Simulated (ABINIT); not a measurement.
# Quasiparticle gap of BP (P6_3mc) in ABINIT, part 3 of 3

How does a plane-wave GW calculation on BP (P6_3mc) run from the first input to the gap?

ABINIT 10.8.3; LDA and many-body steps on it, plane waves. Known limits of the many-body steps: not at the basis limit; coarse k mesh.

So far. Step 4 (Empty states on the mesh, 6×6×4 mesh, 861 bands): On this mesh the gap is 0.925 eV. Step 5 (Screening, 6×6×4 mesh, 401 bands, screening to 300.4 eV): Local fields lower ε∞ by 9 %.

## 6. Self-energy, 6×6×4 mesh, 401 bands, screening to 300.4 eV

The self-energy is evaluated for the states that the input lists, and the levels follow from it, in one-shot runs by the linearised quasiparticle equation.

This step: G0W0 on LDA, plane waves, norm-conserving pseudopotentials.

Contents of run.abi:

```
acell 3*1.0 Angstrom
rprim 
  3.188315636131 0.000000000018 0.000000000000
  -1.594157818081 2.761162336164 0.000000000000
  0.000000000000 0.000000000000 5.290073530000
ntypat 2
znucl 5 15
natom 4
typat 1 1 2 2
xred 
  0.666666666667 0.333333333333 0.500407340000
  0.333333333333 0.666666666667 0.000407340000
  0.666666666667 0.333333333333 0.874592660000
  0.333333333333 0.666666666667 0.374592660000
pp_dirpath "pseudos"
pseudos "B.upf, P.upf"
ecut 34
ngkpt 6 6 4
nshiftk 1
shiftk 0 0 0
kptopt 1
chksymbreak 0
istwfk *1
occopt 1
irdwfk 1
optdriver 4
nband 401
gwcalctyp 0
ecutsigx 34
symsigma 1
nkptgw 5
kptgw 
  0.0000000000 0.0000000000 0.0000000000
  0.3333333333 0.3333333333 0.0000000000
  0.5000000000 0.0000000000 0.0000000000
  0.0000000000 0.0000000000 0.5000000000
  0.5000000000 0.0000000000 0.5000000000
bdgw 
  7 10
  6 11
  7 10
  5 10
  7 10
ecuteps 11.04
irdscr 1
ppmodel 1
indata_prefix "in"
outdata_prefix "out"
tmpdata_prefix "tmp"
```

On the command line:

```
OMP_NUM_THREADS=1 mpirun -n 8 abinit run.abi > log
```

Numbers of over 12 decimals in the logs are rounded to 6 here.

What it wrote:

```text
.Version 10.8.3 of ABINIT. v10.8.2 released Aug 2026.

 Symmetries : space group P6_3 m c (#186); Bravais hP (primitive hexag.)
[... echo of the input left out ...]
== DATASET  1 ==================================================================
-   mpi_nproc: 8, omp_nthreads: 1 (-1 if OMP is not activated)

--- !DatasetInfo
iteration_state: {dtset: 1, }
dimensions: {natom: 4, nkpt: 21, mband: 401, nsppol: 1, nspinor: 1, nspden: 1, mpw: 2997, }
cutoff_energies: {ecut:  34.0, pawecutdg:  -1.0, }
electrons: {nelect:   1.60000000E+01, charge:   0.00000000E+00, occopt:   1.00000000E+00, tsmear:   1.00000000E-02, }

 SIGMA: Calculation of the GW corrections

 Based on a program developped by R.W. Godby, V. Olevano, G. Onida, and L. Reining.
 Incorporated in ABINIT by V. Olevano, G.-M. Rignanese, and M. Torrent.
.Using double precision arithmetic ; gwpc =  8

[... cell and pseudopotentials left out ...]
--------------------------------------------------------------------------------

 ==== K-mesh for the wavefunctions ====
 Number of points in the irreducible wedge :    21
[... list of points left out ...]
 Together with 12 symmetry operations and time-reversal symmetry
 yields   144 points in the full Brillouin Zone.

 ==== Q-mesh for screening function ====
 Number of points in the irreducible wedge :    21
[... list of points left out ...]
 Together with 12 symmetry operations and time-reversal symmetry
 yields   144 points in the full Brillouin Zone.

 vcoul_init : cutoff-mode = AUXILIARY_FUNCTION
 q-points for optical limit:   1
     1)      0.000010    0.000020    0.000030
 setmesh: FFT mesh size selected  =    27x   27x   54
          total number of points  =        39366

 Number of electrons calculated from density =   16.0000; Expected =   16.0000
 average of density, n =  0.050911
 r_s =    1.6738
 omega_plasma =   21.7651 [eV]

 === KS Band Gaps ===
  >>>> For spin  1
   Minimum direct gap =   2.7295 [eV], located at k-point      :   0.0000  0.0000  0.0000
   Fundamental gap    =   0.9250 [eV], Top of valence bands at :   0.0000  0.0000  0.0000
                                       Bottom of conduction at :   0.3333  0.3333  0.0000
 SIGMA fundamental parameters:
 PLASMON POLE MODEL  1
 number of plane-waves for SigmaX                 2973
 number of plane-waves for SigmaC and W            549
 number of plane-waves for wavefunctions          2973
 number of bands                                   401
 number of independent spin polarizations            1
 number of spinorial components                      1
 number of k-points in IBZ                          21
 number of q-points in IBZ                          21
 number of symmetry operations                      12
 number of k-points in BZ                          144
 number of q-points in BZ                          144
 number of frequencies for dSigma/dE                 9
 frequency step for dSigma/dE [eV]                0.25
 number of omega for Sigma on real axis              0
 max omega for Sigma on real axis  [eV]           0.00
 zcut for avoiding poles [eV]                     0.10

 EPSILON^-1 parameters (SCR file):
 dimension of the eps^-1 matrix on file            549
 dimension of the eps^-1 matrix used               549
 number of plane-waves for wavefunctions          2973
 number of bands                                   401
 number of q-points in IBZ                          21
 number of frequencies                               2
 number of real frequencies                          1
 number of imag frequencies                          1

 matrix elements of self-energy operator (all in [eV])

 Perturbative Calculation

--- !SelfEnergy_ee
iteration_state: {dtset: 1, }
kpoint     : [   0.000,    0.000,    0.000, ]
spin       : 1
KS_gap     :    2.730
QP_gap     :    3.637
Delta_QP_KS:    0.907
data: !SigmaeeData |
     Band     E0 <VxcDFT>   SigX SigC(E0)      Z dSigC/dE  Sig(E)    E-E0       E
        7   7.603 -13.344 -15.064   0.783   0.789  -0.267 -14.083  -0.740   6.863
        8   7.603 -13.344 -15.064   0.783   0.789  -0.267 -14.083  -0.740   6.863
        9  10.332 -11.842  -7.111  -4.520   0.794  -0.260 -11.675   0.168  10.500
       10  10.332 -11.842  -7.111  -4.520   0.794  -0.260 -11.675   0.168  10.500

--- !SelfEnergy_ee
iteration_state: {dtset: 1, }
kpoint     : [   0.333,    0.333,    0.000, ]
spin       : 1
KS_gap     :    5.738
QP_gap     :    6.777
Delta_QP_KS:    1.038
data: !SigmaeeData |
     Band     E0 <VxcDFT>   SigX SigC(E0)      Z dSigC/dE  Sig(E)    E-E0       E
        6   2.580 -12.136 -15.712   2.498   0.770  -0.299 -12.966  -0.830   1.750
        7   2.580 -12.136 -15.712   2.498   0.770  -0.299 -12.966  -0.830   1.750
        8   2.790 -12.128 -15.656   2.445   0.771  -0.297 -12.963  -0.836   1.954
        9   8.528 -10.295  -5.962  -4.083   0.811  -0.233 -10.092   0.203   8.731
       10  14.875 -12.470  -5.833  -6.230   0.766  -0.305 -12.158   0.311  15.186
       11  14.875 -12.470  -5.833  -6.230   0.766  -0.305 -12.158   0.311  15.186

--- !SelfEnergy_ee
iteration_state: {dtset: 1, }
kpoint     : [   0.500,    0.000,    0.000, ]
spin       : 1
KS_gap     :    3.192
QP_gap     :    4.181
Delta_QP_KS:    0.989
data: !SigmaeeData |
     Band     E0 <VxcDFT>   SigX SigC(E0)      Z dSigC/dE  Sig(E)    E-E0       E
[...]
--- !SelfEnergy_ee
iteration_state: {dtset: 1, }
kpoint     : [   0.000,    0.000,    0.500, ]
spin       : 1
KS_gap     :    4.949
QP_gap     :    5.890
Delta_QP_KS:    0.941
data: !SigmaeeData |
     Band     E0 <VxcDFT>   SigX SigC(E0)      Z dSigC/dE  Sig(E)    E-E0       E
[...]
10  11.269 -12.177  -7.054  -4.928   0.790  -0.266 -12.023   0.154  11.424

--- !SelfEnergy_ee
iteration_state: {dtset: 1, }
kpoint     : [   0.500,    0.000,    0.500, ]
spin       : 1
KS_gap     :    5.441
QP_gap     :    6.446
Delta_QP_KS:    1.005
data: !SigmaeeData |
     Band     E0 <VxcDFT>   SigX SigC(E0)      Z dSigC/dE  Sig(E)    E-E0       E
        7   4.280 -12.720 -15.727   1.916   0.779  -0.284 -13.569  -0.849   3.432
        8   4.280 -12.720 -15.727   1.916   0.779  -0.284 -13.569  -0.849   3.432
        9   9.721 -11.232  -6.521  -4.516   0.801  -0.249 -11.076   0.156   9.877
       10   9.721 -11.232  -6.521  -4.516   0.801  -0.249 -11.076   0.156   9.877

== END DATASET(S) ==============================================================
================================================================================

 -outvars: echo values of variables after computation  --------
           etotal      0.0000000000E+00
            nband         401
             nkpt          21
          spgroup         186
 [... the other variables as echoed above ...]

 Calculation completed.
```

It took 8.3 min on 8 MPI ranks of Arm Neoverse V1, shared host; peak memory 8.7 GiB; 66 min of CPU time.

Numbers from this step:

| Item | Value |
| --- | --- |
| G0W0 gap on the mesh | 1.868 eV |
| starting gap on the mesh | 0.9250 eV |
| k of the valence top | 0, 0, 0 |
| k of the conduction bottom | 0.3333, 0.3333, 0 |
| Z at the valence top | 0.789 |
| Z at the conduction bottom | 0.811 |
| least direct G0W0 gap on the computed points | 3.637 eV |

The gap on the mesh goes from 0.92 eV to 1.87 eV, a correction of +0.94 eV.

Limits: finite bands, cutoff and mesh; coarse k mesh. v1 is the top filled band, c1 the lowest empty one. The levels before and after the correction (eV, zero at the valence-band top of each column):

```
           conduction bottom  valence top
Kohn-Sham               0.92         0.00
     G0W0               1.87         0.00
```

|  | level | energy (eV) |
| --- | --- | --- |
| Kohn-Sham | Γ v2-v1 | 0.000 |
| Kohn-Sham | Γ c1-c2 | 2.730 |
| Kohn-Sham | (0.333 0.333 0) v3-v2 | -5.023 |
| Kohn-Sham | (0.333 0.333 0) v1 | -4.813 |
| Kohn-Sham | (0.333 0.333 0) c1 | 0.925 |
| Kohn-Sham | (0.333 0.333 0) c2-c3 | 7.272 |
| G0W0 | Γ v2-v1 | 0.000 |
| G0W0 | Γ c1-c2 | 3.637 |
| G0W0 | (0.333 0.333 0) v3-v2 | -5.113 |
| G0W0 | (0.333 0.333 0) v1 | -4.909 |
| G0W0 | (0.333 0.333 0) c1 | 1.868 |
| G0W0 | (0.333 0.333 0) c2-c3 | 8.323 |

## 7. Where the time went

Times are wall times on 8 MPI ranks of Arm Neoverse V1, shared host, good to a factor of about two.

```csv
step,time,share,memory (GiB)
ground state,4.6 s,0 %,0.52
bands along the symmetry lines,7.2 s,1 %,0.52
empty states on the mesh,68 s,5 %,4.5
screening,14 min,60 %,7.0
self-energy,8.3 min,35 %,8.7
```

## 8. What came out

| Quantity | Value |
| --- | --- |
| LDA gap | 0.92 eV, indirect |
| G0W0 gap on the mesh | 1.87 eV |
| GW settings | 6×6×4 mesh, 401 bands, screening to 300.4 eV, Godby-Needs plasmon pole |
| known limits | not at the basis limit; coarse k mesh |

G0W0 moves the gap on the mesh from 0.92 eV to 1.87 eV (+0.94 eV), with Z of 0.79 and 0.81 at the edges. Local fields lower the RPA ε∞ on this mesh from 10.30 to 9.38. The dearest step here is «screening». Bands and cutoff are finite, so the gap is not at the basis limit. The miss can reach some tenths of an eV and take either sign; the mesh is an error of its own. The 6×6×4 mesh is coarse for this cell, which bears on the long-range parts of exchange and screening.

[Paths, hosts, dates, memory and timing lines, banners, echoed tables and standing remarks are left out of the program output.]

[Logs are printed without paths, hosts, clocks, repeated set-up lines and the standing remarks that a program may print on its own settings, such as how far it seeks lower states.]

[Runs of the session that timed out or met a known fault of the program may be left out.]

[Hosts, paths, dates, database ids (printed as entryN), source tags and the programs' standing remarks are cut or masked in the printed files.]

[G0W0 gaps are taken among the corrected bands and points alone; a level outside them can change the order at an edge.]

[Where the unnamed code stands beside ABINIT at settings called matched, ABINIT's density can come from a denser mesh and the files from another edition; pairs whose starting gaps differed by over 0.03 eV were left out, so agreement reads better than it is.]
